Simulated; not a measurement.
# The self-interstitial Hf_i (6-fold void) in HfO2 (P2_1/c) at charge 0, part 2 of 2

Wanted: the geometry of Hf_i (6-fold void) at charge 0 in HfO2 (P2_1/c), and the states that it brings. We take a cell of 96 host atoms with 1 Hf put in.

Plane-wave PAW DFT, r2SCAN; relaxation and single points of a defect supercell.

So far: Starting point; Relaxing the atoms, r2SCAN.

## (3) Single point

Level of this step: plane-wave PAW DFT, r2SCAN; single point of a neutral defect supercell on the structure relaxed with r2SCAN; PAW set soft_1.

Defect states can disperse in a cell of this size, so the energy is taken again at a 2×2×2 shifted mesh, on the relaxed structure. This run also reports how far each state near the gap is spread.

The sampling is now a 2×2×2 shifted mesh.

The input, q0.point/input.yaml:

```yaml
crystal:
  checkpoint: "../q0.relax.run"
  host: checkpoint
basis:
  ecutwfc: 500
  xc_grid: 2
hamiltonian:
  xc: r2scan
  pseudopotentials: { kind: paw, paw: { folder: soft_1 } }
kpoints:
  mp_grid: { grid: [2, 2, 2], shift: [0.5, 0.5, 0.5] }
scf:
  occupations: { method: fermi_dirac, width: 0.01 }
  max_iter: 80
output:
  forces: true
  eigenvalues: true
  charged_corrections:
    epsilon: [[5.04, 0.0, 0.14], [0.0, 5.07, 0.0], [0.14, 0.0, 4.75]]
    static_epsilon: [[20.65, 0.0, 1.35], [0.0, 18.84, 0.0], [1.35, 0.0, 15.26]]
    defect_position: [0.460359, 0.238119, 0.001468]
  eigenstates: { localisation: true }
  populations: true
  band_densities: [{ bands: [v1, v1] }, { bands: [c1, c1] }]
  write_density: true
  write_potential: true
  volumetric_format: npy
checkpoint:
  read: "../q0.relax.run"
  write: "../q0.point.run"
  compress: false
  write_wavefunctions: false
  write_every: 100000
```

Launch:

```
$ dft run input.yaml --threads 5 --pin off --max-ram 37683MiB --backend cuda --events-out ev --progress --plain --runs-dir out
```

Numbers of over 12 decimals in the logs are rounded to 6 here.

Output:

```text
[...]
crystal.checkpoint: the structure is that of <dir>, a `relax` run, at its step 10: its result, under r2scan at a charge of 0 e; 97 atoms read, 0 with a starting moment; crystal.structure_sha256 for this input is
[...]
GPU FFT provider: cuFFT
GPU libraries: cuBLAS 13.8.2, cuFFT 12.4.0, cuSOLVER 12.3.4
Crystal: 97 atoms, lattice volume = 1107.655 Å³
Basis set: ecut = 500 eV, 28081 PW (Γ), exchange–correlation on 150×160×160 points (8 copies of the dense FFT grid, shifted against one another)
Bands: 746, of which v1, the nominal top of the filled ones, is band 621 counted from 1 (620 counted from 0)
Symmetry: 1 space group operations
[...]
k-points: 4 of 8 (time reversal used)
[...]
Stability of the state it starts from, as read at its close in the unpolarized treatment: not read negative (Ritz values of 1 − χ₀K, real part plus size of imaginary part, from 1.0 to 2.0, by its mixing steps under no symmetry)
[...]
GPU buffer pool allocated for 480000 grid points (all kernels)
[...]
SCF iter   5: F=-555797.272464 eV  HF=-555797.272464 eV  |F-HF|=4.84e-8  |Δ(HF+E_count)|=   3.18e-8  Δρ=3.04e-6  dr2=9.08e-8  dr2_τ=1.01e-8  ethr=8.05e-12  ⟨swp⟩=10.0  Hψ=25741  notcnv=0
SCF 1 converged in 5 iterations: F = -555797.272464 eV  dr2 = 9.08e-8
[...]
SCF converged after 5 iterations
Free energy (F): -555797.272464 eV
[...]
Internal energy: -555797.272464 eV  (E = F + TS)
E sigma→0 (E₀):  -555797.272464 eV
Fermi energy:    17.074542 eV
[...]
--- Forces (eV/Å), atoms counted from 1 ---
  atom   1  Hf     0.00050212    -0.00161781    -0.00639009
  atom   2  Hf    -0.00372152     0.00435694    -0.00193109
  atom   3  Hf     0.00193631    -0.00949589     0.00615702
  [... 3 atoms left out ...]
  atom   7  O      0.00198678     0.00878476     0.00235576
  [... 2 atoms left out ...]
  atom  10  O     -0.00218550     0.00111533    -0.00600217
  [... 3 atoms left out ...]
  atom  14  Hf    -0.00580535     0.01499268     0.00863915
  [... 8 atoms left out ...]
  atom  23  O     -0.00472102    -0.00230840     0.00422222
  [... 33 atoms left out ...]
  atom  57  O      0.00234321    -0.00265055    -0.00082179
  [... 3 atoms left out ...]
  atom  61  Hf    -0.01250408     0.01417569     0.00198274
  [... 3 atoms left out ...]
  atom  65  O      0.00243282    -0.01283597    -0.01106616
  [... 6 atoms left out ...]
  atom  72  O     -0.00023147     0.00819386     0.00071272
  [... 24 atoms left out ...]
  atom  97  Hf     0.01029853     0.00199311     0.00034618
  max |Σ_I F_I| component: 1.03e-3 eV/Å
--- Band table (eV) ---
[...]
[... further k-points left out ...]
--- Löwdin populations: 97 sites ---
  site symbol       q [e]
     0     Hf     24.4989
     1     Hf     24.5038
     2     Hf     24.7410
  [... 3 atoms left out ...]
     6      O      6.7077
  [... 2 atoms left out ...]
     9      O      6.6457
  [... 3 atoms left out ...]
    13     Hf     24.6286
  [... 8 atoms left out ...]
    22      O      6.6464
  [... 33 atoms left out ...]
    56      O      6.6488
  [... 3 atoms left out ...]
    60     Hf     24.7417
  [... 3 atoms left out ...]
    64      O      6.7106
  [... 6 atoms left out ...]
    71      O      6.6458
  [... 24 atoms left out ...]
    96     Hf     25.4251
  spilling = 0.002659 (of n_electrons = 1242.000000)
--- Band densities, each state counted as filled ---
  window                                       electrons  max residual (eV)  cut levels
  bands: [v1, v1]                               2.000000             1.1e-9           0
  bands: [c1, c1]                               2.000000             1.7e-4           0
```

The job ended after 17 s (1 × NVIDIA H100 80GB HBM3 with 5 threads of AMD EPYC 7R13 (Zen 3), shared host; peak memory 4 GiB).

The column dr2 measures how far the density is from self-consistency, as an energy; F and HF (Harris–Foulkes) agree once it is small.

Under r2SCAN at a 2×2×2 shifted mesh the largest force component on this structure is 0.02 eV/Å.

From eigenstates.tsv, first k-point; energies on the run's zero. The participation number counts the atoms that a state is spread over, of 97; bands count from 0.

| spin | band | energy (eV) | occupation | participation | largest share on | share |
| --- | --- | --- | --- | --- | --- | --- |
| both | 615 | 12.634 | 2.00 | 48.4 | O96 | 0.05 |
| both | 616 | 12.682 | 2.00 | 34.3 | O96 | 0.07 |
| both | 617 | 12.818 | 2.00 | 22.0 | O93 | 0.08 |
| both | 618 | 12.863 | 2.00 | 25.8 | O24 | 0.06 |
| both | 619 | 16.167 | 2.00 | 6.4 | Hf97 | 0.32 |
| both | 620 | 16.516 | 2.00 | 8.7 | Hf97 | 0.28 |
| both | 621 | 17.685 | 0.00 | 42.1 | Hf52 | 0.07 |
| both | 622 | 17.832 | 0.00 | 63.9 | Hf97 | 0.04 |
| both | 623 | 17.925 | 0.00 | 61.6 | Hf4 | 0.04 |
| both | 624 | 18.003 | 0.00 | 54.9 | Hf52 | 0.04 |
| both | 625 | 18.077 | 0.00 | 58.6 | Hf2 | 0.04 |

Under r2SCAN at the first k-point of a 2×2×2 shifted mesh, the highest filled state is spread over 9 of 97 atoms, and the lowest empty one, 1.17 eV above it, is spread over 42 of 97 atoms.

Löwdin populations of the atoms near the centre, and their excess over far atoms of the same element, which can also hold differences between inequivalent host sites (the log counts sites from 0):

| atom | distance from the centre (Å) | electrons | excess |
| --- | --- | --- | --- |
| Hf97 | 0.41 | 25.425 | 0.929 |
| O7 | 2.08 | 6.708 | 0.011 |
| O57 | 2.08 | 6.649 | -0.048 |
| O10 | 2.18 | 6.646 | -0.051 |
| O72 | 2.22 | 6.646 | -0.051 |
| O23 | 2.25 | 6.646 | -0.050 |
| Hf3 | 2.31 | 24.741 | 0.244 |
| Hf14 | 2.85 | 24.629 | 0.132 |

Smooth density of the highest filled band in the bc plane at fractional x = 0.460, through the centre, with atoms of O and Hf within 0.45 Å of it.

Ten steps, logarithmic in the rise over the least value, from '_' (0.00 Å⁻³) to '@' (0.13 Å⁻³), each cell a mean:
```
____..::==****##@@@@%%**--__::..__________________________
______..==****++####**++::..::____________________________
----::__::====--::----::..----..______________..______..::
----::__..::----==##%%++======::____________..::::____..::
::::..____......::**##==------::______________..::..____::
....____________..::..__........________________..______..
________________::::..____________________________________
______________..::::..____________________________________
________________....______________________________________
__________________________________________________________
________________________..________________________________
__________________________________________________________
__________________________________________________________
__________________________________________________________
__________________________________________________________
________________..::....__________________________________
______..::::..__..::______________________________________
____..--====--..__..______________________________________
____::==****==....::______....____________________________
____..==****::::==--..__::--::..__________________________
______..::::==++++==::::++++--..__________________________
________..==**####==::--**++..__________________......::..
________::**%%%%**--..::++==::..________________......::..
______..--**####%%%%**--..::::..__________________________
```
Columns run along b (10.4 Å), rows up along c (10.6 Å). Atoms in or near the plane, at fractional coordinates: O at (0.43, 0.09), O at (0.33, 0.34), O at (0.42, 0.58), O at (0.34, 0.82), O at (0.92, 0.08), O at (0.83, 0.33), O at (0.92, 0.58), O at (0.83, 0.83), Hf at (0.25, 0.00).

Smooth density of the lowest empty band in the bc plane at fractional x = 0.460, through the centre, with atoms of O and Hf within 0.45 Å of it.

Ten steps, logarithmic in the rise over the least value, from '0' (0.00 × 1e-2 Å⁻³) to '9' (1.22 × 1e-2 Å⁻³), each cell a mean:
```
25665579855457734432122220244
44666677435479953431000001578
62454454222279962210112321588
52112344575368752001234663467
42112445786345542112334465344
11134543442123332223321122222
00134533442012211234324421000
00134426763001000234247741000
00013236873122110022157741221
21000035652255321000145531443
22100023321354222100123212542
12221111210121122221111101320
12432000000123223321000000122
32442000000245533320000000245
52221123442235531210011210356
42002344564235541001233542245
32124444343134542112322343134
22245542332123332223320121122
11356535763012111234312310111
01255347984012100134336641110
11122268974457642023257752120
33211356763789754200257766663
34433555422666554321245656553
34544589953233224432234443121
```
Columns run along b (10.4 Å), rows up along c (10.6 Å). Atoms in or near the plane, at fractional coordinates: O at (0.43, 0.09), O at (0.33, 0.34), O at (0.42, 0.58), O at (0.34, 0.82), O at (0.92, 0.08), O at (0.83, 0.33), O at (0.92, 0.58), O at (0.83, 0.83), Hf at (0.25, 0.00).

Valence density in the bc plane at fractional x = 0.460, through the centre, with atoms of O and Hf within 0.45 Å of it. It is the smooth field of the valence electrons, not physical close to the nuclei.

Values in units of 1e0 e/Å³, 13 rows by 16 columns, each cell a mean:
```
0.4 0.4 0.4 4.0 6.3 0.7 0.2 0.3 0.5 0.7 0.2 0.1 0.1 0.2 0.2 0.4
0.5 0.6 0.2 0.2 0.6 1.9 0.9 0.3 0.5 0.7 0.3 0.1 1.2 3.1 0.9 0.4
0.1 0.1 0.1 0.1 1.1 4.7 1.8 0.2 0.1 0.1 0.1 0.2 1.8 4.6 1.1 0.1
0.0 0.1 0.2 0.3 0.4 0.6 0.3 0.1 0.0 0.1 0.3 0.4 0.4 0.4 0.2 0.1
0.1 0.2 0.6 0.6 0.5 0.4 1.4 1.0 0.1 0.2 0.7 0.7 0.5 0.5 1.6 0.9
0.3 0.1 0.2 0.2 0.1 0.7 4.9 3.4 0.3 0.1 0.1 0.1 0.1 0.8 5.1 3.0
0.3 0.2 0.1 0.0 0.0 0.2 0.7 0.6 0.3 0.2 0.1 0.0 0.0 0.2 0.7 0.6
0.7 0.8 0.3 0.1 0.4 1.1 0.5 0.4 0.6 0.8 0.3 0.1 0.3 0.7 0.4 0.4
0.2 0.3 0.1 0.1 1.8 5.9 1.7 0.2 0.2 0.3 0.1 0.1 1.7 5.7 1.7 0.2
0.0 0.1 0.3 0.2 0.5 1.2 0.4 0.1 0.0 0.1 0.1 0.2 0.6 1.6 0.5 0.1
0.1 0.3 1.3 0.8 0.3 0.2 0.5 0.4 0.1 0.1 0.6 0.7 0.4 0.3 0.3 0.2
0.2 0.2 0.5 0.6 0.5 0.6 4.2 4.1 0.4 0.1 0.4 0.4 0.3 0.7 3.9 2.5
0.2 0.1 0.3 4.7 7.4 0.9 1.5 1.4 0.3 0.1 0.1 0.1 0.1 0.5 2.8 1.9
```
Columns run along b (10.4 Å), rows up along c (10.6 Å). Atoms in or near the plane, at fractional coordinates: O at (0.43, 0.09), O at (0.33, 0.34), O at (0.42, 0.58), O at (0.34, 0.82), O at (0.92, 0.08), O at (0.83, 0.33), O at (0.92, 0.58), O at (0.83, 0.83), Hf at (0.25, 0.00).

## (4) Summary of results

```
charge                                                                 : 0
total moment                                                           : none, the run has no spin polarisation
energy gained in the first finished relaxation of this state as set up : 8.65 eV, from the start as set up
largest displacement from the places given at the start                : 0.41 Å
neighbours of Hf97                                                     : O 2.13, O 2.13, O 2.16, O 2.16, O 2.47, O 2.50 Å
highest filled state at the first k-point                              : spread over 9 of 97 atoms
lowest empty state at the first k-point                                : 1.17 eV above it, spread over 42 of 97 atoms
```

**Reading.** At charge 0 the cell relaxes by 8.65 eV from its start (a figure that depends in part on that start) in its first finished relaxation; after the last one (r2SCAN) atoms stand up to 0.41 Å from the places given at the start; at the first k-point the highest filled state is spread over 9 of 97 atoms and the lowest empty one lies 1.17 eV above it. place-levels (r2SCAN) holds charge 0 at 0 μB, and puts (+1/0) at 3.95 eV above the valence top, with a gap of 4.60 eV. The energy fell by 8.651 eV from the randomly displaced start; against the sites as typed, Hf97 ends farthest off, by 0.41 Å, once the mean shift is taken out. What this leaves open: r2SCAN makes the gap too small and tends to spread out bound carriers; spin–orbit coupling, which can matter with heavy atoms, is left out.

[Logs are printed without paths, hosts, clocks, repeated set-up lines and the standing remarks that a program may print on its own settings, such as how far it seeks lower states.]

[Hosts, paths, dates, database ids (printed as entryN), source tags and the programs' standing remarks are cut or masked in the printed files.]

[A defect's name tells the site on which it was built; relaxed atoms can leave that site.]

[For some hosts the program warned that the k-mesh of the response run may be too coarse for force constants and the static dielectric constant; such warnings are not shown here.]
